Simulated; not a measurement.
# The substitutional impurity F_O in ZnO (P6_3mc) at charge 0, part 2 of 2

How does the lattice of ZnO (P6_3mc) respond to F_O at charge 0, and which states lie at the filling edge? The model is a cell of 72 host atoms with 1 O taken out and 1 F put in.

Plane-wave PAW DFT, r2SCAN; relaxation and single points of a defect supercell.

So far: The starting structure; Relaxing the atoms, r2SCAN.

### 3. Single point on the relaxed structure

Level of this step: plane-wave PAW DFT, r2SCAN; single point of a neutral defect supercell on the structure relaxed with r2SCAN; PAW set soft_1.

Defect states can disperse in a cell of this size, so the energy is taken again at a 2×2×2 shifted mesh, on the relaxed structure. This run also reports how far each state near the gap is spread, and the spin density at the nuclei.

The sampling is now a 2×2×2 shifted mesh.

Contents of q0_M1.point/input.yaml:

```yaml
crystal:
  checkpoint: "../q0_M1.relax.run"
  host: checkpoint
basis:
  ecutwfc: 500
  xc_grid: 2
hamiltonian:
  xc: r2scan
  pseudopotentials: { kind: paw, paw: { folder: soft_1 } }
kpoints:
  mp_grid: { grid: [2, 2, 2], shift: [0.5, 0.5, 0.5] }
magnetization:
  spin_polarized: true
  initial_magnetization: 1
  spin_locking: { lock_magnetization: hard }
scf:
  occupations: { method: fermi_dirac, width: 0.01 }
  max_iter: 60
output:
  forces: true
  eigenvalues: true
  charged_corrections:
    epsilon: [5.3, 5.3, 5.34]
    static_epsilon: [10.07, 10.07, 10.93]
    defect_position: [0.555556, 0.444444, 0.439946]
  eigenstates: { localisation: true }
  populations: true
  efg: {}
checkpoint:
  read: "../q0_M1.relax.run"
  write: "../q0_M1.point.run"
  compress: false
  write_wavefunctions: false
  write_every: 100000
```

Launch:

```console
$ dft run input.yaml --threads 4 --pin off --max-ram 15073MiB --backend cpu --events-out ev --progress --plain --runs-dir out
```

Numbers of over 12 decimals in the logs are rounded to 6 here.

The program printed:

```text
[...]
crystal.checkpoint: the structure is that of <dir>, a `relax` run, at its step 5: its result, under r2scan at a charge of 0 e; 72 atoms read, 0 with a starting moment; crystal.structure_sha256 for this input is
[...]
Crystal: 72 atoms, lattice volume = 850.248 Å³
Basis set: ecut = 500 eV, 21561 PW (Γ), exchange–correlation on 144×144×160 points (8 copies of the dense FFT grid, shifted against one another)
Bands: 397, of which v1, the nominal top of the filled ones, is band 325 counted from 1 (324 counted from 0)
Symmetry: 1 space group operations
[...]
k-points: 4 of 8 (time reversal used)
[...]
Stability of the state it starts from, as read at its close in the collinear treatment: not read, because the mixer in use, unlike msr1, does not test its closes by its own steps (another_mixer); its run was given moments
Starting moments: Σ|m| = 1 μB on 72 of 72 sites; this step starts from the density that it was given
[...]
SCF iter   9: F=-140458.181498 eV  HF=-140458.181498 eV  |F-HF|=3.73e-9  |Δ(HF+E_count)|=   1.56e-8  Δρ=1.40e-6 (↑1.40e-6 ↓1.40e-6)  dr2=4.08e-8  dr2_τ=5.32e-10  dr2_m=4.38e-10  M=1.000 μB ∫|m|=1.021 μB  ethr=1.51e-11  ⟨swp⟩=3.0  Hψ=8078  notcnv=0
SCF 1 converged in 9 iterations: F = -140458.181498 eV  dr2 = 4.08e-8
[...]
this state was not tested for a lower state beside it, because the mixer in use, unlike msr1, does not test its closes by its own steps (another_mixer; see scf.mixing.algorithm and scf.lower_state_search)
SCF converged after 9 iterations
Magnetization: 1.0000 μB (325.0000 up, 324.0000 down)
Absolute magnetization: 1.0373 μB (∫|ρ↑−ρ↓|, with the PAW one-centre terms)
[...]
Per-site moments (μB) at R_I (Å): [(0.00182287, 0.809058), (0.00176247, 0.810619), (0.011094, 0.793716), [... 69 left out ...]
Free energy (F): -140458.181498 eV
[...]
Internal energy: -140458.181498 eV  (E = F + TS)
E sigma→0 (E₀):  -140458.181498 eV
Fermi energy:    9.159168 (↑ 9.812787, ↓ 7.871553) eV
[...]
--- Forces (eV/Å), atoms counted from 1 ---
  atom   1  Zn    -0.01227664     0.00285029    -0.00495745
  atom   2  Zn     0.00490995    -0.00523695    -0.00066431
  [... 25 atoms left out ...]
  atom  28  O      0.00573692     0.00464882     0.00296179
  [... 1 atom left out ...]
  atom  30  Zn     0.01005815    -0.00836618     0.01110216
  [... 1 atom left out ...]
  atom  32  O      0.00736516    -0.00081677    -0.01395550
  atom  33  Zn    -0.01020717     0.00932291    -0.02155261
  [... 1 atom left out ...]
  atom  35  F     -0.00041469     0.00421412     0.00746432
  atom  36  O      0.01018145    -0.01251418     0.00018813
  [... 1 atom left out ...]
  atom  38  Zn    -0.00253568     0.00014638     0.01116062
  [... 1 atom left out ...]
  atom  40  O      0.01022557    -0.00491837    -0.01725156
  [... 19 atoms left out ...]
  atom  60  O      0.00235618    -0.00655323     0.00353590
  [... 1 atom left out ...]
  atom  62  Zn     0.00709518    -0.00912756     0.00714367
  [... 10 atoms left out ...]
  max |Σ_I F_I| component: 1.82e-2 eV/Å
--- PAW observables at the nuclei: V_zz in 10²¹ V/m², potentials from the cell's mean, atoms counted from 1 ---
  [... 54 lines on atoms farther from the defect left out ...]
  atom  28  O  V_zz =    +0.860113   η = 0.1207   by run symmetry: allowed
            electrostatic potential = -623.854707 V   contact ρ = 2155.609845 e/Å³   contact ρ_s (e/Å³): all electrons +0.452434, valence +0.447667
  [... 2 lines on atoms farther from the defect left out ...]
  atom  30  Zn V_zz =   +11.098116   η = 0.0581   by run symmetry: allowed
[...]
atom  32  O  V_zz =    +0.851961   η = 0.4233   by run symmetry: allowed
[...]
atom  33  Zn V_zz =   +11.946972   η = 0.0091   by run symmetry: allowed
[...]
atom  35  F  V_zz =    -0.392287   η = 0.1784   by run symmetry: allowed
[...]
atom  36  O  V_zz =    +0.939362   η = 0.0427   by run symmetry: allowed
[...]
atom  38  Zn V_zz =   +11.145262   η = 0.0652   by run symmetry: allowed
[...]
atom  40  O  V_zz =    +0.851163   η = 0.5908   by run symmetry: allowed
[...]
atom  60  O  V_zz =    +0.864438   η = 0.1238   by run symmetry: allowed
[...]
atom  62  Zn V_zz =   +11.161890   η = 0.0571   by run symmetry: allowed
[...]
--- Band table (eV; the first three rows and the last of 8) ---
[...]
[... further k-points left out ...]
--- Löwdin populations: 72 sites ---
  site symbol       q [e]    m [muB]
     0     Zn     10.5288     0.0154
     1     Zn     10.5291     0.0133
  [... 25 atoms left out ...]
    27      O      7.3180     0.0113
  [... 1 atom left out ...]
    29     Zn     10.5447     0.0253
  [... 1 atom left out ...]
    31      O      7.3168     0.0117
    32     Zn     10.5427     0.0221
  [... 1 atom left out ...]
    34      F      7.7515     0.0037
    35      O      7.3180     0.0112
  [... 1 atom left out ...]
    37     Zn     10.5452     0.0257
  [... 1 atom left out ...]
    39      O      7.3167     0.0117
  [... 19 atoms left out ...]
    59      O      7.3181     0.0113
  [... 1 atom left out ...]
    61     Zn     10.5450     0.0254
  [... 10 atoms left out ...]
  spilling = 0.009098 (of n_electrons = 649.000000)
```

It took 8 min on 4 threads of Arm Neoverse V2, shared host; peak memory 8.2 GiB.

Reading the cycles: dr2 is the Hartree energy of the density residual (eV), the measure of convergence; HF is the Harris–Foulkes estimate of the energy, which meets the free energy F at convergence.

Under r2SCAN at a 2×2×2 shifted mesh the largest force component on this structure is 0.02 eV/Å.

From eigenstates.tsv, first k-point; energies on the run's zero. The participation number counts the atoms that a state is spread over, of 72; bands count from 0.

```tsv
spin	band	energy (eV)	occupation	participation	largest share on	share
down	318	6.447	1.00	49.7	O72	0.04
down	319	6.504	1.00	55.2	O44	0.03
down	320	6.513	1.00	54.1	O15	0.04
down	321	6.524	1.00	53.3	O31	0.04
down	322	6.655	1.00	56.5	O55	0.03
down	323	6.734	1.00	54.1	O23	0.04
down	324	9.475	0.00	70.3	F35	0.02
down	325	10.314	0.00	55.9	Zn30	0.03
down	326	10.392	0.00	58.7	Zn38	0.03
down	327	10.633	0.00	68.7	F35	0.02
down	328	11.233	0.00	55.5	O7	0.03
up	319	6.486	1.00	55.4	O15	0.03
up	320	6.496	1.00	53.6	O15	0.04
up	321	6.506	1.00	53.1	O31	0.04
up	322	6.637	1.00	56.5	O55	0.03
up	323	6.718	1.00	54.1	O23	0.04
up	324	9.433	1.00	70.2	F35	0.02
up	325	10.271	0.00	55.8	Zn30	0.03
up	326	10.352	0.00	58.7	Zn38	0.03
up	327	10.592	0.00	68.5	F35	0.02
up	328	11.192	0.00	55.5	O7	0.03
up	329	11.293	0.00	57.3	O52	0.03
```

Valence electrons by atom (Löwdin), nearest atoms first, with the excess over far atoms of the same element, which can also hold differences between inequivalent host sites (the log counts sites from 0):

```tsv
atom	distance from the centre (Å)	electrons	excess
F35	0.01	7.752	-
Zn38	2.15	10.545	0.012
Zn30	2.15	10.545	0.012
Zn62	2.16	10.545	0.012
Zn33	2.17	10.543	0.010
O36	3.20	7.318	-0.001
O28	3.20	7.318	-0.001
O60	3.20	7.318	-0.001
```

The atoms' spheres hold 0.43 of the 1 μB, none over 0.02 μB.

Isotropic hyperfine couplings from the contact spin densities (Fermi contact term with core polarisation, no dipolar part), the largest:

```tsv
atom	isotope	distance from the centre (Å)	contact spin density (e/Å³)	A (MHz)
F35	19F	0.01	0.497	309.6
O43	17O	3.23	0.504	-45.3
O11	17O	3.22	0.504	-45.2
O40	17O	3.21	0.502	-45.1
O59	17O	3.24	0.497	-44.7
O27	17O	3.24	0.497	-44.7
O67	17O	3.23	0.497	-44.7
O3	17O	3.23	0.497	-44.6
O64	17O	3.22	0.494	-44.4
O32	17O	3.21	0.493	-44.3
```

From the caveats of place-levels on the r2SCAN run of this state at a 2×2×2 shifted mesh, each cut to its opening words:

- charge 0 (1 μB): a band-filling correction moves a carrier to the host's band edge, which changes its energy by -0.798 eV
- charge 0 (1 μB): its alignment with the host at atomic sites is doubtful: the mean over the far sites moves by -0.0555 eV from their farther parts to their nearer, more than [...]
- charge 0 (1 μB): its moments are held at its close (magnetization.spin_locking), by a field of 0.274 eV a Bohr magneton, and its energy and levels are of the state that this [...]
- charge 0 (1 μB): flagged: stability check not made

### 4. Outcome

| Property | Result |
| --- | --- |
| charge | 0 |
| total moment | 1.00 μB, locked in the input |
| energy gained in the first finished relaxation of this state as set up | 1.50 eV, from the randomly displaced start |
| largest displacement from the ideal sites | 0.20 Å |
| neighbours of F35 | Zn 2.15, Zn 2.15, Zn 2.15, Zn 2.18, O 3.20, O 3.21, O 3.21, O 3.21, O 3.21, O 3.21, O 3.23, O 3.23, O 3.23, O 3.23 Å |
| move of F35 off its site | 0.00 Å |
| states at the filling edge | highest filled above lowest empty |

At charge 0 the cell relaxes by 1.50 eV from its start (a figure that depends in part on that start) in its first finished relaxation; after the last one (r2SCAN) atoms stand up to 0.20 Å from the ideal sites. place-levels (r2SCAN) holds charge 0 at 1 μB, and puts (+1/0) at 1.26 eV (with band filling) and (0/−1) at 1.26 eV (with band filling) above the valence top, with a gap of 1.23 eV. The energy fell by 1.497 eV from the randomly displaced start; against the sites as typed, Zn33 ends farthest off, by 0.20 Å, once the mean shift is taken out. Under r2SCAN at a 2×2×2 shifted mesh, the highest filled level lies above the lowest empty one, over k-points or spin channels, under a smearing of 0.01 eV. Under r2SCAN at a 2×2×2 shifted mesh, the place-levels run that reads this state adds a band-filling term of -0.80 eV, which it does where it finds carriers beyond a band edge of the host. Under r2SCAN the spin or a carrier reads as spread out; as far as it is, those hyperfine couplings shrink as the cell grows and aren't those of a centre alone. Keep in mind: r2SCAN makes the gap too small and tends to spread out bound carriers.

[Logs are printed without paths, hosts, clocks, repeated set-up lines and the standing remarks that a program may print on its own settings, such as how far it seeks lower states.]

[Hosts, paths, dates, database ids (printed as entryN), source tags and the programs' standing remarks are cut or masked in the printed files.]

[A defect's name tells the site on which it was built; relaxed atoms can leave that site.]

[For some hosts the program warned that the k-mesh of the response run may be too coarse for force constants and the static dielectric constant; such warnings are not shown here.]
